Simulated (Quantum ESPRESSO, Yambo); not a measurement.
## A GW run on BaTiO3 (P4mm) in Yambo, with inputs changed

A base run on BaTiO3 (P4mm), then changed inputs.

Program: Yambo 5.3.0. Level of theory: PBE and many-body steps on it, plane waves. Results are calculated unless marked as measured.

### 1. The structure

The structure is tetragonal, space group P4mm (No. 99). The conventional cell has a = 3.990 Å, b = 3.990 Å, c = 4.023 Å, α = 90.00°, β = 90.00°, γ = 90.00°. Ba has 12 O at 2.80 to 2.87 Å nearest. Nearest to Ti lie 6 O at 1.84 to 2.18 Å. Nearest to O lie 2 Ti at 1.84 to 2.18 Å and 4 Ba at 2.82 Å. Nearest to O lie 2 Ti at 2.00 Å and 4 Ba at 2.80 to 2.87 Å. Farther neighbours and most contacts between anions are not listed.

Coordinates:

```
Ba Ti O
1.0
     3.99048    0.00000    0.00000
     0.00000    3.99048    0.00000
     0.00000    0.00000    4.02303
Ba Ti O
1 1 3
Direct
  0.00000 0.00000 0.00000
  0.50000 0.50000 0.52200
  0.50000 0.50000 0.97900
  0.50000 0.00000 0.48800
  0.00000 0.50000 0.48800
```

The cell and positions come from the Crystallography Open Database and are kept as given unless a step says otherwise. Spin-orbit coupling is left out unless a step names it.

### 2. Base

This step: Yambo 5.3.0; G0W0 on PBE, plane waves, norm-conserving pseudopotentials.

Now the one-shot GW correction: screening in the RPA, then the self-energy of the levels asked for.

Contents of gw2.in:

```
HF_and_locXC
gw0
dyson
ppa
em1d
rim_cut
RandQpts= 1000000
RandGvec= 1 RL
EXXRLvcs= 76 Ry
VXCRLvcs= 304 Ry
Chimod= "HARTREE"
% BndsRnXp
 1 | 129 |
%
NGsBlkXp= 10 Ry
% LongDrXp
 1 | 1 | 1 |
%
% GbndRnge
 1 | 129 |
%
DysSolver= "n"
ExtendOut
PPAPntXp= 27.21138 eV
% QPkrange
 18 | 18 | 19 | 22 |
 1 | 1 | 19 | 22 |
%
```

Run with:

```
> OMP_NUM_THREADS=1 mpirun -n 4 yambo -F gw2.in -J gw2 -C gw2 > gw2.log
```

Log:

```text
 Yambo, version 5.3.0

 [02] CORE Variables Setup
 =========================

  [... cell, symmetries and grids as in the set-up ...]

  [02.05] Energies & Occupations
  ==============================

  [X] === General ===
  [X] Electronic Temperature                        :  0.000000  0.000000 [eV K]
  [X] Bosonic    Temperature                        :  0.000000  0.000000 [eV K]
  [X] Finite Temperature mode                       : no
  [X] El. density                                   :  0.62439E+24 [cm-3]
  [X] Fermi Level                                   :  10.49564 [eV]

  [X] === Gaps and Widths ===
  [X] Conduction Band Min                           :  1.851171 [eV]
  [X] Valence Band Max                              :  0.000000 [eV]
  [X] Filled Bands                                  :  20
  [X] Empty Bands                                   :   21  287
  [X] Direct Gap                                    :  2.221732 [eV]
  [X] Direct Gap localized at k                     :  1
  [X] Indirect Gap                                  :  1.851171 [eV]
  [X] Indirect Gap between kpts                     :  18   1
  [X] Last valence band width                       :  0.967689 [eV]
  [X] 1st conduction band width                     :  2.396446 [eV]

 [03] Transferred momenta grid and indexing
 ==========================================

 IBZ Q-points                                      :  18
 BZ  Q-points                                      :   64

 K/Q-points units:
 rlu = crystal or reduced units; cc = cartesian coordinates; iku = interal k-units

 Q [ 1]         [rlu]:  0.000000  0.000000  0.000000
 Q [ 2]         [rlu]:  0.000000  0.000000  0.250000
 Q [ 3]         [rlu]:  0.000000  0.000000 -0.500000
 Q [ 4]         [rlu]:  0.000000  0.250000  0.000000
 Q [ 5]         [rlu]:  0.000000  0.250000  0.250000
 Q [ 6]         [rlu]:  0.000000  0.250000 -0.500000
 Q [ 7]         [rlu]:  0.000000 -0.500000  0.000000
 Q [ 8]         [rlu]:  0.000000 -0.500000  0.250000
 Q [ 9]         [rlu]:  0.000000 -0.500000 -0.500000
 Q [10]         [rlu]:  0.250000  0.250000  0.000000
     [... 6 further rows ...]
 Q [17]         [rlu]: -0.500000 -0.500000  0.250000
 Q [18]         [rlu]: -0.500000 -0.500000 -0.500000

 [04] Coloumb potential Random Integration (RIM)
 ===============================================

  [04.01] RIM initialization
  ==========================

  * Diagonal components only detected *

  8 x (sBL volume)        :  0.071722 [a.u.]
  sBZ random points       :  1000000
  Points outside the sBZ  :   7992674
  RL volume               :  0.573772 [a.u.]
  Integrated volume       :  0.574298 [a.u.]

  [04.02] RIM integrals
  =====================

  Gamma point sphere radius             :  0.075365 [a.u.]
  Points outside the sphere             :   799811
  [Int_sBZ(q=0) 1/q^2]*(Vol_sBZ)^(-1/3) =:  7.678270
                                 should be <:  7.795600

  Summary of Coulomb integrals for non-metallic bands |Q|[au] RIM/Bare

  Q [1] 0.100000E-4 0.984949 * Q [2] 0.206618 1.046119
  Q [4] 0.208303 1.052505 * Q [5] 0.293396 1.049018
  Q [10] 0.294585 1.050977 * Q [11] 0.359821 1.035731
  Q [3] 0.413236 1.019402 * Q [7] 0.416606 1.019496
  Q [6] 0.462768 1.018035 * Q [8] 0.465029 1.017337
  Q [13] 0.465780 1.017829 * Q [12] 0.507488 1.016008
  Q [14] 0.509551 1.015385 * Q [9] 0.586792 1.011894
  Q [16] 0.589170 1.011790 * Q [15] 0.622667 1.010825
  Q [17] 0.624350 1.010447 * Q [18] 0.719643 1.008389

 [WARNING] [Xp] User bands 1-129 break level degeneracy

 [05] Dipoles
 ============

  [05.01] Setup: observables and procedures
  =========================================

  [WARNING] [x,Vnl] slows the Dipoles computation. To neglect it rename the ns.kb_pp file

 [06] Dynamic Dielectric Matrix (PPA)
 ====================================

 [WR./gw2//ndb.pp]---------------------------------------------------------------
  Brillouin Zone Q/K grids (IBZ/BZ)                :   18   64   18   64
  RL vectors                                       :   5983 [WF]
[...]
X matrix size                                    :  253
  X band range                                     :    1  129
  X e/h energy range                               : -1.000000 -1.000000 [eV]
  X Time ordering                                  : R
  X Hxc Kernel                                     : HARTREE
  X Drude frequency                                :  0.000000  0.000000
  X poles                                          :  100.0000 [o/o]
  RL vectors in the sum                            :   5983
  [r,Vnl] included                                 : yes
  Field direction                                  :  0.577350E-5  0.577350E-5  0.577350E-5
  BZ energy Double Grid                            : no
  BZ energy DbGd points                            : 0
  BZ Q point size factor                           : -1.000000
  X Optical Averaged directions                    : none

 [07] Local Exchange-Correlation + Non-Local Fock
 ================================================

 [VXC] Plane waves :   38715
 [EXS] Plane waves :   4897

 QP @ state[ 1 ] K range:  1  1
 QP @ state[ 1 ] b range:  19  22
 QP @ state[ 2 ] K range:  18  18
 QP @ state[ 2 ] b range:  19  22

 [xc] Functional : Perdew, Burke & Ernzerhof(X)+Perdew, Burke & Ernzerhof(C)
 [xc] LIBXC used to calculate xc functional
  PP Number of Atomic Species                      :  3
  NLCC RL compoments                               :   38715
  PP Number of Atomic Species                      :  3
  NLCC RL compoments                               :   38715

 [xc] E_xc :  -21.67922 [Ha]
      E_xc :  -43.35844 [Ry]

  Local XC kind (lXC) : Perdew, Burke & Ernzerhof(X)+Perdew, Burke & Ernzerhof(C)
  Non-Local XC kind (nlXC) : Hartree-Fock

  Corrections @ K [1] :  [eV]
 <19|nlXC|19> = -24.43206  0.17587E-16 <19|lXC|19> = -20.00498 -0.37763E-15
 <20|nlXC|20> = -24.43191 -0.27935E-17 <20|lXC|20> = -20.00498 -0.18882E-15
 <21|nlXC|21> = -11.39896  0.23850E-17 <21|lXC|21> = -18.77475  0.000000
 <22|nlXC|22> = -12.09061 -0.10896E-17 <22|lXC|22> = -19.06031  0.37763E-15

  Corrections @ K [18] :  [eV]
 <19|nlXC|19> = -24.90329  0.24303E-16 <19|lXC|19> = -19.96286 -0.37763E-15
 <20|nlXC|20> = -24.96123  0.24942E-17 <20|lXC|20> = -20.00654  0.18882E-15
 <21|nlXC|21> = -13.09651 -0.83928E-18 <21|lXC|21> = -21.85264  0.000000
 <22|nlXC|22> = -13.21928  0.47049E-18 <22|lXC|22> = -21.85357 -0.18882E-15

  [07.01] Hartree-Fock occupations report
  =======================================

  [Hartree-Fock] === General ===
  [Hartree-Fock] Electronic Temperature             :  0.000000  0.000000 [eV K]
  [Hartree-Fock] Bosonic    Temperature             :  0.000000  0.000000 [eV K]
  [Hartree-Fock] Finite Temperature mode            : no
  [Hartree-Fock] El. density                        :  0.62439E+24 [cm-3]
  [Hartree-Fock] Fermi Level                        :  10.49564 [eV]

  [Hartree-Fock] === Gaps and Widths ===
  [Hartree-Fock] Conduction Band Min                :  1.925171 [eV]
  [Hartree-Fock] Valence Band Max                   : -0.036277 [eV]
  [Hartree-Fock] Filled Bands                       :  20
  [Hartree-Fock] Empty Bands                        :   21  287
  [Hartree-Fock] Direct Gap                         :  2.473257 [eV]
  [Hartree-Fock] Direct Gap localized at k          :  2
  [Hartree-Fock] Indirect Gap                       :  1.961449 [eV]
  [Hartree-Fock] Indirect Gap between kpts          :  17   2
  [Hartree-Fock] Last valence band width            :  4.918411 [eV]
  [Hartree-Fock] 1st conduction band width          :  11.07858 [eV]

 [08] Dyson equation: Newton solver
 ==================================

  [08.01] G0W0 (W PPA)
  ====================

  [  GW  ] Bands range     :    1  129
  [GW/PPA] G damping       :  0.100000 [eV]

  QP @ state[ 1 ] K range:  1  1
  QP @ state[ 1 ] b range:  19  22
  QP @ state[ 2 ] K range:  18  18
  QP @ state[ 2 ] b range:  19  22

   Sc/G bands                                       :    1  129
   Sc/G damping                                     :  0.100000 ev
   Sc bands terminator                              : no
   Sx RL components                                 :   4897

   QP @ state[ 1 ] K range                          :  1  1
   QP @ state[ 1 ] b range                          :  19  22
   QP @ state[ 2 ] K range                          :  18  18
   QP @ state[ 2 ] b range                          :  19  22
   GF energies kind                                 : Perdew, Burke & Ernzerhof(X)+Perdew, Burke & Ernzerhof(C)
   GF WF`s kind                                     : Perdew, Burke & Ernzerhof(X)+Perdew, Burke & Ernzerhof(C)
   Xs energies kind                                 : Perdew, Burke & Ernzerhof(X)+Perdew, Burke & Ernzerhof(C)
   Xs WF`s kind                                     : Perdew, Burke & Ernzerhof(X)+Perdew, Burke & Ernzerhof(C)

 [11] Game Over & Game summary
```

Run time: 4.1 min. Hardware: 4 MPI ranks of Arm Neoverse V2, shared host; peak memory 2.1 GiB; 16 min of CPU time.

This step gave:

```
G0W0 gap on the points computed              : 3.334 eV
starting gap on the mesh                     : 1.851 eV
k of the valence top                         : -0.5, -0.5, -0.5
k of the conduction bottom                   : 0, 0, 0
least direct G0W0 gap on the computed points : 3.717 eV
Z at the valence top                         : 0.7641
Z at the conduction bottom                   : 0.7786
```

The gap on the mesh goes from 1.85 eV to 3.33 eV, a correction of +1.48 eV.

### 3. Fewer bands in the self-energy

gw6.in, as its differences from gw2.in of step 2:

```diff
@@ -19,3 +19,3 @@
 % GbndRnge
- 1 | 129 |
+ 1 | 40 |
 %
```

Run with:

```
> OMP_NUM_THREADS=1 mpirun -n 4 yambo -F gw6.in -J gw6,gw2_W -C gw6 > gw6.log
```

Log:

```text
 Yambo, version 5.3.0

 [02] CORE Variables Setup
 =========================

  [... cell, symmetries and grids as in the set-up ...]

  [02.05] Energies & Occupations
  ==============================

  [X] === General ===
  [X] Electronic Temperature                        :  0.000000  0.000000 [eV K]
  [X] Bosonic    Temperature                        :  0.000000  0.000000 [eV K]
  [X] Finite Temperature mode                       : no
  [X] El. density                                   :  0.62439E+24 [cm-3]
  [X] Fermi Level                                   :  10.49564 [eV]

  [X] === Gaps and Widths ===
  [X] Conduction Band Min                           :  1.851171 [eV]
  [X] Valence Band Max                              :  0.000000 [eV]
  [X] Filled Bands                                  :  20
  [X] Empty Bands                                   :   21  287
  [X] Direct Gap                                    :  2.221732 [eV]
  [X] Direct Gap localized at k                     :  1
  [X] Indirect Gap                                  :  1.851171 [eV]
  [X] Indirect Gap between kpts                     :  18   1
  [X] Last valence band width                       :  0.967689 [eV]
  [X] 1st conduction band width                     :  2.396446 [eV]

 [03] Transferred momenta grid and indexing
 ==========================================

 IBZ Q-points                                      :  18
 BZ  Q-points                                      :   64

 K/Q-points units:
 rlu = crystal or reduced units; cc = cartesian coordinates; iku = interal k-units

 Q [ 1]         [rlu]:  0.000000  0.000000  0.000000
 Q [ 2]         [rlu]:  0.000000  0.000000  0.250000
 Q [ 3]         [rlu]:  0.000000  0.000000 -0.500000
[...]
Q [ 8]         [rlu]:  0.000000 -0.500000  0.250000
 Q [ 9]         [rlu]:  0.000000 -0.500000 -0.500000
 Q [10]         [rlu]:  0.250000  0.250000  0.000000
     [... 6 further rows ...]
 Q [17]         [rlu]: -0.500000 -0.500000  0.250000
 Q [18]         [rlu]: -0.500000 -0.500000 -0.500000

 [04] Coloumb potential Random Integration (RIM)
 ===============================================

 Summary of Coulomb integrals for non-metallic bands |Q|[au] RIM/Bare

 Q [1] 0.100000E-4 0.984949 * Q [2] 0.206618 1.046119
 Q [4] 0.208303 1.052505 * Q [5] 0.293396 1.049018
 Q [10] 0.294585 1.050977 * Q [11] 0.359821 1.035731
[...]
Q [16] 0.589170 1.011790 * Q [15] 0.622667 1.010825
 Q [17] 0.624350 1.010447 * Q [18] 0.719643 1.008389

 [WARNING] [Xp] User bands 1-129 break level degeneracy

 [05] Dipoles
 ============

  [05.01] Setup: observables and procedures
  =========================================

 [06] Dynamic Dielectric Matrix (PPA)
 ====================================

   Sc/G bands                                       :    1   40
   Sc/G damping                                     :  0.100000 ev
   Sc bands terminator                              : no
   Sx RL components                                 :   4897

   QP @ state[ 1 ] K range                          :  1  1
   QP @ state[ 1 ] b range                          :  19  22
   QP @ state[ 2 ] K range                          :  18  18
   QP @ state[ 2 ] b range                          :  19  22
   GF energies kind                                 : Perdew, Burke & Ernzerhof(X)+Perdew, Burke & Ernzerhof(C)
   GF WF`s kind                                     : Perdew, Burke & Ernzerhof(X)+Perdew, Burke & Ernzerhof(C)
   Xs energies kind                                 : Perdew, Burke & Ernzerhof(X)+Perdew, Burke & Ernzerhof(C)
   Xs WF`s kind                                     : Perdew, Burke & Ernzerhof(X)+Perdew, Burke & Ernzerhof(C)

 [11] Game Over & Game summary
```

The job ended after 14 s (4 MPI ranks; peak memory 2.1 GiB).

Numbers from this step:

| Item | Value |
| --- | --- |
| G0W0 gap on the points computed | 3.289 eV |
| starting gap on the mesh | 1.851 eV |
| k of the valence top | -0.5, -0.5, -0.5 |
| k of the conduction bottom | 0, 0, 0 |
| least direct G0W0 gap on the computed points | 3.661 eV |
| Z at the valence top | 0.7717 |
| Z at the conduction bottom | 0.7861 |

[end of part 1 of 2]

[Paths, hosts, dates, memory and timing lines, banners, echoed tables and standing remarks are left out of the program output.]

[Logs are printed without paths, hosts, clocks, repeated set-up lines and the standing remarks that a program may print on its own settings, such as how far it seeks lower states.]

[Runs of the session that timed out or met a known fault of the program may be left out.]

[Hosts, paths, dates, database ids (printed as entryN), source tags and the programs' standing remarks are cut or masked in the printed files.]

[This study's Quantum ESPRESSO runs used version 7.5.]
